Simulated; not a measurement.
## A ladder of settings on C2/c (COD entry) CaAlF5, displaced supercell (56 atoms)

Aim: see how far forces, energy, pressure and gap of C2/c (COD entry) CaAlF5, displaced supercell (56 atoms) move when the settings change, and what each change costs. A setting counts as converged where the r.m.s. difference of forces stays under 1 % of the r.m.s. force.

Method: Kohn-Sham DFT, PBE, PAW (set soft_2), plane waves.

## 1. Starting point

The cell holds 56 atoms: 8 Ca, 8 Al and 40 F. Its edges and angles: a = 8.712 Å, b = 12.634 Å, c = 7.349 Å, α = 90.0°, β = 115.0°, γ = 90.0°. It derives from CaAlF5 (C2/c, COD entry), repeated 1×2×1. C2/c (COD entry) CaAlF5 (cell 8.712, 6.317, 7.349, 90, 115, 90), 1 x 2 x 1 conventional cells; every coordinate displaced by a Gaussian of 0.03 Å.

## 2. Plane-wave single point

The first run fixes the reference, at a cutoff of 420 eV.

Contents of input.yaml:

```yaml
crystal:
  lattice:
    - [8.712, 0.0, 0.0]
    - [0.0, 12.634, 0.0]
    - [-3.11047, 0.0, 6.65829]
  atoms:
    - { symbol: Ca, position: [0.9968, 0.27247, 0.74443] }
    - { symbol: Ca, position: [0.49892, 0.02156, 0.75356] }
    - { symbol: Ca, position: [0.00468, 0.2301, 0.24973] }
    - { symbol: Ca, position: [0.50189, 0.47878, 0.24895] }
    - { symbol: Al, position: [0.0023, 0.00171, 0.49907] }
    - { symbol: Al, position: [0.99658, 0.99829, 0.00118] }
    - { symbol: Al, position: [0.49332, 0.24832, 0.49465] }
    - { symbol: Al, position: [0.49928, 0.25248, 0.99645] }
    - { symbol: F, position: [0.99141, 0.4731, 0.74677] }
    - { symbol: F, position: [0.50399, 0.21969, 0.75503] }
    - { symbol: F, position: [0.99797, 0.03082, 0.24942] }
    - { symbol: F, position: [0.50493, 0.2792, 0.24627] }
    - { symbol: F, position: [0.00695, 0.35874, 0.47119] }
    - { symbol: F, position: [0.98965, 0.35244, 0.02504] }
    - { symbol: F, position: [0.50011, 0.1073, 0.47618] }
    - { symbol: F, position: [0.4861, 0.10818, 0.02734] }
    - { symbol: F, position: [0.98861, 0.13677, 0.52257] }
    - { symbol: F, position: [0.01639, 0.13826, 0.98109] }
    - { symbol: F, position: [0.4871, 0.3887, 0.52454] }
    - { symbol: F, position: [0.52019, 0.38712, 0.97475] }
    - { symbol: F, position: [0.27896, 0.23972, 0.38388] }
    - { symbol: F, position: [0.72677, 0.24273, 0.11066] }
    - { symbol: F, position: [0.77913, 0.49029, 0.38682] }
    - { symbol: F, position: [0.22597, 0.49032, 0.11115] }
    - { symbol: F, position: [0.72581, 0.25715, 0.613] }
    - { symbol: F, position: [0.27278, 0.25948, 0.88866] }
    - { symbol: F, position: [0.21712, 0.00811, 0.59863] }
    - { symbol: F, position: [0.78015, 0.01072, 0.88768] }
    - { symbol: Ca, position: [0.99829, 0.76799, 0.74915] }
    - { symbol: Ca, position: [0.50605, 0.52014, 0.74458] }
    - { symbol: Ca, position: [0.99421, 0.72988, 0.24937] }
    - { symbol: Ca, position: [0.5004, 0.9752, 0.24274] }
    - { symbol: Al, position: [0.9957, 0.49996, 0.50602] }
    - { symbol: Al, position: [0.00414, 0.50169, 0.99991] }
    - { symbol: Al, position: [0.49831, 0.75153, 0.49403] }
    - { symbol: Al, position: [0.50301, 0.74813, 0.99604] }
    - { symbol: F, position: [0.99468, 0.97467, 0.74866] }
    - { symbol: F, position: [0.49893, 0.71766, 0.74425] }
    - { symbol: F, position: [0.99677, 0.52975, 0.25547] }
    - { symbol: F, position: [0.49679, 0.7858, 0.24096] }
    - { symbol: F, position: [0.0102, 0.86007, 0.47476] }
    - { symbol: F, position: [0.99166, 0.86133, 0.0257] }
    - { symbol: F, position: [0.50967, 0.60967, 0.47233] }
    - { symbol: F, position: [0.4928, 0.61081, 0.03311] }
    - { symbol: F, position: [0.99182, 0.6421, 0.52625] }
    - { symbol: F, position: [0.01278, 0.6403, 0.96468] }
    - { symbol: F, position: [0.48906, 0.89382, 0.53237] }
    - { symbol: F, position: [0.50987, 0.89006, 0.97704] }
    - { symbol: F, position: [0.2772, 0.74216, 0.38111] }
    - { symbol: F, position: [0.71327, 0.73819, 0.11356] }
    - { symbol: F, position: [0.78558, 0.99186, 0.39441] }
    - { symbol: F, position: [0.22198, 0.99271, 0.11515] }
    - { symbol: F, position: [0.72394, 0.75959, 0.62104] }
    - { symbol: F, position: [0.27798, 0.75747, 0.88667] }
    - { symbol: F, position: [0.22169, 0.50797, 0.61267] }
    - { symbol: F, position: [0.77299, 0.51225, 0.87691] }
kpoints:
  mp_grid: { grid: [1, 1, 2] }
hamiltonian:
  xc: pbe
scf:
  occupations: { method: fixed }
output:
  forces: true
  stress: true
  populations: true
  dos:
    method: { smearing: { sigma: 0.15 } }
    de: 0.1
    projected: { site_lists: { Al: [Al], Ca: [Ca], F: [F] } }
  eigenvalues: true
  write_density: true
  write_potential: true
  volumetric_format: npy
  elf: true
```

Command:

```console
dft run input.yaml --threads 4 --pin off --max-ram 8192MiB --backend cpu --events-out ev --progress --plain --runs-dir out
```

Numbers of over 12 decimals in the logs are rounded to 6 here.

The program printed:

```text
Engine: dft, x86_64-unknown-linux-gnu
Pseudopotentials: kind: paw
Pseudopotential: Ca, paw, valence charge 10, recommended cutoff 420 eV (normal), Ca.paw
Pseudopotential: Al, paw, valence charge 3, recommended cutoff 420 eV (normal), Al.paw
Pseudopotential: F, paw, valence charge 7, recommended cutoff 420 eV (normal), F.paw
[... 5 lines on functional and potentials left out ...]
Crystal: 56 atoms, lattice volume = 732.861 Å³
Basis set: ecut = 420 eV, 14359 PW (Γ), exchange–correlation on 120×180×100 points (8 copies of the dense FFT grid, shifted against one another)
Bands: 248, of which v1, the nominal top of the filled ones, is band 192 counted from 1 (191 counted from 0)
Symmetry: 1 space group operations
Space group: P1 (ITA 1), of the structure as read, at distance tolerance 9.0e-5 Å
k-points: 2
[... 7 lines on functional and potentials left out ...]
Initial density: superposition of atomic densities (neutral atoms: chi_scale 0, normalization atom), corrected by the library's trained network
Initial wavefunctions: pseudopotential atomic-orbital guess
Functional: x = pbe(κ = 0.804, μ = 0.219515), c = pbe(β = 0.066725)
SCF iter   1: F=—  HF=-51264.859230 eV  |F-HF|=—  |Δ(HF+E_count)|=         —  Δρ=9.33e-4  dr2=3.31e-3  ethr=1.77e-3  ⟨swp⟩=6.0  Hψ=1688  notcnv=0  defer=107
preconditioner: auto → Resta (q_TF=auto, 2.450 Å⁻¹)  ε∞=3.0  [insulator: Δε(μ)=7.040 eV  Ē_g=18.389 eV  n_scr=184 (ndim 8)  ℏωp=26.3 eV  f_vac=0.172  ε∞_Penn≈3.0]
SCF iter   2: F=—  HF=-51264.872459 eV  |F-HF|=—  |Δ(HF+E_count)|=   1.32e-2  Δρ=5.46e-4  dr2=9.56e-4  ethr=8.61e-7  ⟨swp⟩=4.5  Hψ=1113  notcnv=0  defer=108
SCF iter   3: F=—  HF=-51264.873584 eV  |F-HF|=—  |Δ(HF+E_count)|=   1.13e-3  Δρ=2.43e-4  dr2=2.57e-4  ethr=2.49e-7  ⟨swp⟩=2.0  Hψ=635  notcnv=0  defer=108
SCF iter   4: F=—  HF=-51264.874027 eV  |F-HF|=—  |Δ(HF+E_count)|=   4.43e-4  Δρ=1.25e-4  dr2=7.69e-5  ethr=6.68e-8  ⟨swp⟩=2.0  Hψ=591  notcnv=0  defer=108
SCF iter   5: F=—  HF=-51264.876003 eV  |F-HF|=—  |Δ(HF+E_count)|=   1.98e-3  Δρ=4.80e-5  dr2=1.46e-5  ethr=2.00e-8  ⟨swp⟩=2.0  Hψ=882  notcnv=0  defer=108
SCF iter   6: F=—  HF=-51264.876006 eV  |F-HF|=—  |Δ(HF+E_count)|=   2.90e-6  Δρ=2.81e-5  dr2=4.37e-6  ethr=3.81e-9  ⟨swp⟩=2.0  Hψ=599  notcnv=0  defer=108
SCF iter   7: F=—  HF=-51264.876007 eV  |F-HF|=—  |Δ(HF+E_count)|=   4.74e-7  Δρ=8.45e-6  dr2=2.88e-7  ethr=1.14e-9  ⟨swp⟩=2.0  Hψ=766  notcnv=0  defer=108
SCF iter   8: F=-51264.876007 eV  HF=-51264.876007 eV  |F-HF|=2.37e-8  |Δ(HF+E_count)|=   3.36e-8  Δρ=3.40e-6  dr2=5.30e-8  ethr=2.60e-11  ⟨swp⟩=20.5  Hψ=4725  notcnv=0
SCF 1 converged in 8 iterations: F = -51264.876007 eV  dr2 = 5.30e-8
  greatest PAW one-centre occupation: 0.995 electrons in one spin orbital (limit 2), on the Ca atom at site 2 (counted from 0), in its partial waves of l = 0
SCF converged after 8 iterations
Free energy (F): -51264.876007 eV
Harris-Foulkes:  -51264.876007 eV  (|F-HF|=2.37e-8)
Internal energy: -51264.876007 eV  (E = F + TS)
E sigma→0 (E₀):  -51264.876007 eV
Fermi energy:    1.675606 eV
--- Per-component energies (eV) ---
  E_band       = -2970.649608
  E_kinetic    = 10767.953258
  E_local      = -31539.381944  (includes V_loc(G=0)·N_el)
  E_nonlocal   = 3519.754863
  E_hartree    = 11609.851037
  E_xc         = -4637.657205
  E_vxc        = -5731.608902  (∫ρ·V_xc dr)
  E_paw        = -18642.911682  (= ΣΔE_a)
  E_vpaw       = -3207.173962  (= ΣTr[D̂ρ^β])
  E_aug_tail   = 0.083381  (compensation charges beyond the density's cutoff)
  E_ewald      = -22342.567715
  E_smearing   = -0.000000  (= −TS)
  E_closure    = 0.000000  (closes the sum)
  Σ components = -51264.876007   (vs F -51264.876007, Δ=0.00e0)
--- Forces (eV/Å), atoms counted from 1 ---
  atom   1  Ca    -0.00372314    -0.66190281     0.19869917
  atom   2  Ca     0.02968674     0.06174757    -0.06780861
  atom   3  Ca    -0.44137539    -0.50862240    -0.10548859
  atom   4  Ca     0.11899517    -0.15053485    -0.01196497
  atom   5  Al    -0.49051854    -0.74982496     0.04244303
  atom   6  Al     1.08239171     0.97971086     0.12025485
  atom   7  Al     1.68838361    -0.25074150     0.78120387
  atom   8  Al     0.14018125    -1.43698464     0.37202618
  atom   9  F      0.14767781    -0.24164806     0.30490488
  atom  10  F     -0.10182014     0.06289705    -0.46137219
  atom  11  F      0.01305617    -0.18077077    -0.24035292
  atom  12  F     -0.39066850     0.07381663     0.49592782
  atom  13  F      0.12014914    -0.22092209     0.15253696
  atom  14  F      0.10608697     1.18178300    -0.19377068
[...]
atom  55  F      0.03271218    -0.07354870     0.23355232
  atom  56  F      0.85370628    -0.16310769     0.67236798
  max |Σ_I F_I| component: 8.60e-5 eV/Å
--- Stress (GPa, compression-positive) ---
        4.907566      -0.082378       0.567208
       -0.082378       5.265502      -0.085910
        0.567206      -0.085910       4.046629
  P = ⅓ Tr σ = 4.7399 GPa (47.399 kbar)
--- Band table (eV) ---
  k-point 0: bands = ["-35.2089", "-35.0986", "-34.9804", "-34.8071", [... 232 levels ...], "12.6740", "12.7608", "12.8692", "12.9568", "13.2328", "13.2349", "13.3655", "13.4489", "13.5085", "13.5373", "13.5970", "13.6492"]
  k-point 1: bands = ["-35.2087", "-35.0981", "-34.9810", "-34.8073", [... 232 levels ...], "12.3509", "12.3722", "12.5174", "12.5462", "12.8227", "12.8736", "12.8881", "12.9817", "13.8347", "13.9896", "14.0873", "14.1003"]
--- Löwdin populations: 56 sites ---
  site symbol       q [e]
     0     Ca      8.1868
     1     Ca      8.1881
     2     Ca      8.1876
[...]
55      F      7.6142
  spilling = 0.006491 (of n_electrons = 384.000000)
```

Elapsed: 35 s, on 4 threads of AMD EPYC 7571, shared host; peak memory 1.8 GiB.

The run gave:

| Quantity | Value |
| --- | --- |
| free energy | -51264.8760 eV |
| free energy per atom | -915.4442 eV/atom |
| SCF cycles | 8 |
| pressure | 4.74 GPa |
| r.m.s. force component | 0.5873 eV/Å |
| longest force | 2.338 eV/Å |
| Fermi energy | 1.676 eV |
| gap (highest filled to lowest empty level) | 7.048 eV |
| spilling of the projection | 0.006491 |

The r.m.s. force component of 0.59 eV/Å and the pressure of 4.7 GPa set the scale for the differences below.

## 3. Cutoff 300 eV

The basis is cut, and this run measures the price in accuracy. It goes from 420 to 300 eV.

input.yaml, the sections that differ from step 2:

```yaml
output:
  forces: true
  stress: true
  populations: true
  dos:
    method: { smearing: { sigma: 0.1 } }
    de: 0.1
    projected: { site_lists: { Al: [Al], Ca: [Ca], F: [F] } }
  eigenvalues: true
basis:
  ecutwfc: "300 eV"
# crystal, kpoints, hamiltonian, scf: as in step 2
```

The program printed:

```text
Warning: basis.ecutwfc = 300 eV is below the records' recommended 420 eV, and the density's cutoff is lower with it unless basis.ecutrho_ratio is high enough to keep the records' density cutoff: compare with a run at a higher cutoff
[...]
Crystal: 56 atoms, lattice volume = 732.861 Å³
Basis set: ecut = 300 eV, 8665 PW (Γ), exchange–correlation on 100×144×90 points (8 copies of the dense FFT grid, shifted against one another)
Bands: 248, of which v1, the nominal top of the filled ones, is band 192 counted from 1 (191 counted from 0)
Symmetry: 1 space group operations
[...]
k-points: 2
[...]
SCF iter   1: F=—  HF=-51239.687882 eV  |F-HF|=—  |Δ(HF+E_count)|=         —  Δρ=2.84e-2  dr2=1.28e0  ethr=1.77e-3  ⟨swp⟩=6.0  Hψ=1689  notcnv=0  defer=105
[...]
SCF iter   9: F=-51239.460910 eV  HF=-51239.460910 eV  |F-HF|=1.36e-8  |Δ(HF+E_count)|=   6.30e-8  Δρ=2.22e-6  dr2=1.77e-8  ethr=2.60e-11  ⟨swp⟩=16.0  Hψ=3199  notcnv=0
SCF 1 converged in 9 iterations: F = -51239.460910 eV  dr2 = 1.77e-8
[...]
SCF converged after 9 iterations
Free energy (F): -51239.460910 eV
[...]
Internal energy: -51239.460910 eV  (E = F + TS)
E sigma→0 (E₀):  -51239.460910 eV
Fermi energy:    1.628351 eV
[...]
--- Forces (eV/Å), atoms counted from 1 ---
  atom   1  Ca    -0.00259176    -0.64545911     0.20361127
  atom   2  Ca     0.03257658     0.07846097    -0.06933542
  atom   3  Ca    -0.44506705    -0.52719369    -0.10395499
  atom   4  Ca     0.11870460    -0.17255082    -0.01446292
  atom   5  Al    -0.50345080    -0.80727237     0.04584538
  atom   6  Al     1.12488320     1.01067209     0.13445911
  atom   7  Al     1.77691200    -0.23978491     0.82591365
  atom   8  Al     0.13808657    -1.52090387     0.38538840
  atom   9  F      0.15710879    -0.22886174     0.32756315
  atom  10  F     -0.09856580     0.10093468    -0.48860171
  atom  11  F      0.01899643    -0.21801015    -0.25703263
  atom  12  F     -0.41390231     0.04979738     0.52153176
  atom  13  F      0.12500920    -0.13245139     0.16668676
  atom  14  F      0.13632545     1.31195745    -0.22340714
[...]
atom  55  F     -0.03445760    -0.07432568     0.21545730
  atom  56  F      0.94909766    -0.16558210     0.72951038
  max |Σ_I F_I| component: 2.49e-3 eV/Å
--- Stress (GPa, compression-positive) ---
        4.540667      -0.083540       0.765274
       -0.083540       4.946786      -0.101219
        0.765272      -0.101219       3.377471
  P = ⅓ Tr σ = 4.2883 GPa (42.883 kbar)
--- Band table (eV) ---
[...]
--- Löwdin populations: 56 sites ---
  site symbol       q [e]
     0     Ca      8.1815
     1     Ca      8.1826
     2     Ca      8.1821
[...]
55      F      7.6285
  spilling = 0.005505 (of n_electrons = 384.000000)
```

The job ended after 21 s (4 threads; peak memory 1.3 GiB).

The program notes that the cutoff lies under the one recommended for these potentials.

Forces differ from the reference by 37 meV/Å r.m.s., 6.3 % of their size, far over a tolerance of 1 %; the energy by +454 meV/atom, the pressure by -0.45 GPa and the gap by -0.014 eV. The setting is coarser than the default on purpose.

## 4. Functional LDA

LDA has no gradient correction and tends to overbind.

This step: Kohn-Sham DFT, LDA, PAW (set soft_2), plane waves.

input.yaml, the sections that differ from step 3:

```yaml
hamiltonian:
  xc: lda
output:
  forces: true
  stress: true
  populations: true
  dos:
    method: { smearing: { sigma: 0.08 } }
    de: 0.1
    projected: { site_lists: { Al: [Al], Ca: [Ca], F: [F] } }
  eigenvalues: true
# crystal, kpoints, scf: as in step 3
# basis: removed
```

The program printed:

```text
[...]
Crystal: 56 atoms, lattice volume = 732.861 Å³
Basis set: ecut = 420 eV, 14359 PW (Γ)
Bands: 248, of which v1, the nominal top of the filled ones, is band 192 counted from 1 (191 counted from 0)
Symmetry: 1 space group operations
[...]
k-points: 2
[...]
SCF iter   1: F=—  HF=-50133.754829 eV  |F-HF|=—  |Δ(HF+E_count)|=         —  Δρ=1.85e-2  dr2=1.77e0  ethr=1.77e-3  ⟨swp⟩=7.0  Hψ=1693  notcnv=0  defer=107
[...]
SCF iter   7: F=—  HF=-50133.209821 eV  |F-HF|=—  |Δ(HF+E_count)|=   1.00e-4  Δρ=1.11e-5  dr2=6.06e-7  ethr=1.80e-9  ⟨swp⟩=2.0  Hψ=728  notcnv=0  defer=107
SCF iter   8: F=-50133.209820 eV  HF=-50133.209820 eV  |F-HF|=2.26e-8  |Δ(HF+E_count)|=   4.76e-8  Δρ=3.61e-6  dr2=7.54e-8  ethr=2.60e-11  ⟨swp⟩=17.5  Hψ=3388  notcnv=0
SCF 1 converged in 8 iterations: F = -50133.209820 eV  dr2 = 7.54e-8
[...]
SCF converged after 8 iterations
Free energy (F): -50133.209820 eV
[...]
Internal energy: -50133.209820 eV  (E = F + TS)
E sigma→0 (E₀):  -50133.209820 eV
Fermi energy:    1.264184 eV
[...]
Σ components = -50133.209820   (vs F -50133.209820, Δ=0.00e0)
--- Forces (eV/Å), atoms counted from 1 ---
  atom   1  Ca    -0.01782831    -0.65346949     0.19684426
  atom   2  Ca     0.04618292     0.03764173    -0.10444796
  atom   3  Ca    -0.41693871    -0.45753205    -0.14708197
  atom   4  Ca     0.11432987    -0.10076848    -0.01490746
[...]
atom  56  F      0.95640679    -0.16364933     0.70865338
  max |Σ_I F_I| component: 6.94e-5 eV/Å
--- Stress (GPa, compression-positive) ---
       -3.217615      -0.083616       0.413285
       -0.083616      -2.657473      -0.067134
        0.413285      -0.067134      -3.791132
  P = ⅓ Tr σ = -3.2221 GPa (-32.221 kbar)
--- Band table (eV) ---
[...]
--- Löwdin populations: 56 sites ---
  site symbol       q [e]
     0     Ca      8.1984
     1     Ca      8.1998
     2     Ca      8.1993
[...]
55      F      7.5962
  spilling = 0.007031 (of n_electrons = 384.000000)
```

Run time: 31 s. Hardware: 4 threads; peak memory 1.8 GiB; 1.8 min of CPU time.

Forces differ from the reference by 112 meV/Å r.m.s., 19 % of their size; the pressure by -8.0 GPa and the gap by -0.34 eV.

## 5. Support functions medium

The cell is solved in localised support functions. The level medium gives here a grid of 54×72×48 points and a radius of 3.65 Å. Besides, the program derives a nominal cutoff of 631 eV for this run, against the reference's 420.

This step: Kohn-Sham DFT, PBE, PAW (set soft_2), localised support functions (medium).

input.yaml, the sections that differ from step 4:

```yaml
hamiltonian:
  xc: pbe
scf:
  occupations: { method: fixed }
  eigensolver: { kind: { support_functions: { accuracy: medium } } }
  max_iter: 150
output:
  forces: true
  stress: true
  eigenvalues: true
# crystal, kpoints: as in step 4
```

The program printed:

```text
Warning: scf.eigensolver.kind.support_functions: disabling space-group detection — the functions' gradient is summed over unrotated k-points, so no spatial operation reduces the k-mesh or symmetrises the density; time reversal is kept, so that k and −k are solved as one point where they differ and the mesh holds both, and exact exchange and, on two spinor components, a DFT+U term hold to it where the run has them: [...]
Warning: basis.ecutwfc = 631 eV, auto-derived: no grid that the accuracy of the support functions lays serves the files at the lower one that their records recommend; a deck with other species or settings can derive another value
settings of this run that can trade accuracy for cost: scf.eigensolver.kind.support_functions [...]
[...]
Crystal: 56 atoms, lattice volume = 732.861 Å³
Basis set: ecut = 631 eV, 26317 PW (Γ), exchange–correlation on 144×216×128 points (8 copies of the dense FFT grid, shifted against one another)
Bands: 231, of which v1, the nominal top of the filled ones, is band 192 counted from 1 (191 counted from 0)
Symmetry: 1 space group operations
k-points: 2
[...]
Eigensolver: Support functions (medium, 54×72×48 points, laid for a spacing of at most 0.179762 Å, radius 3.649620 Å, 1 species' potentials softened for the grid, 2 wholly corrected for its errors in the mean over positions, 3 with the egg-box correction, energy correction by stochastic trace)
[...]
SCF iter   1: F=—  HF=-51258.952642 eV  |F-HF|=—  |Δ(HF+E_count)|=         —  Δρ=7.12e-2  dr2=5.31e1  ethr=1.00e-1
[...]
SCF iter  12: F=—  HF=-51265.182734 eV  |F-HF|=—  |Δ(HF+E_count)|=   1.74e-3  Δρ=1.53e-5  dr2=1.97e-6  ethr=1.35e-9  κ⁻¹=2.0e-6(r=7)
SCF iter  13: F=-51265.184103 eV  HF=-51265.184104 eV  |F-HF|=5.71e-7  |Δ(HF+E_count)|=   1.37e-3  Δρ=1.14e-5  dr2=8.47e-7  ethr=5.12e-10
SCF 1 converged in 13 iterations: F = -51265.198790 eV  dr2 = 8.47e-7
[...]
SCF converged after 13 iterations
Stability not checked: this state was not tested for a lower state beside it, because the mixer in use, unlike msr1, does not test its closes by its own steps (another_mixer; see scf.mixing.algorithm and scf.lower_state_search)
Free energy (F): -51265.198790 eV
[...]
Internal energy: -51265.198790 eV  (E = F + TS)
E sigma→0 (E₀):  -51265.198790 eV
Fermi energy:    1.676286 eV
[...]
Σ components = -51265.198790   (vs F -51265.198790, Δ=0.00e0)
--- Forces (eV/Å), atoms counted from 1 ---
  atom   1  Ca    -0.00370573    -0.66182727     0.19892694
  atom   2  Ca     0.02957647     0.06185197    -0.06762193
  atom   3  Ca    -0.44148576    -0.50862634    -0.10552633
  atom   4  Ca     0.11895329    -0.15054934    -0.01173286
[...]
atom  56  F      0.85422993    -0.16394309     0.67277322
  max |Σ_I F_I| component: 6.73e-4 eV/Å
--- Stress (GPa, compression-positive) ---
        4.910194      -0.082778       0.573101
       -0.082779       5.273993      -0.086151
        0.573098      -0.086151       4.048025
  P = ⅓ Tr σ = 4.7441 GPa (47.441 kbar)
--- Band table (eV) ---
[...]
```

Elapsed: 5.9 min, on 4 threads; peak memory 2.2 GiB.

The program notes that the band table was not solved further than the SCF left it and it switched symmetry off.

Keys that differ from the reference: support_functions.accuracy = "medium" and scf.max_iter = 150.

Forces differ from the reference by 0.92 meV/Å r.m.s., 0.16 % of their size, well within a tolerance of 1 %; the energy by -5.8 meV/atom. It took 5.9 min and 13 cycles; the reference's time can't be set against it, since the two runs asked for unlike analyses.

(Part 1 of 2 ends here.)

[Logs are printed without paths, hosts, clocks, repeated set-up lines and the standing remarks that a program may print on its own settings, such as how far it seeks lower states.]

[Hosts, paths, dates, database ids (printed as entryN), source tags and the programs' standing remarks are cut or masked in the printed files.]
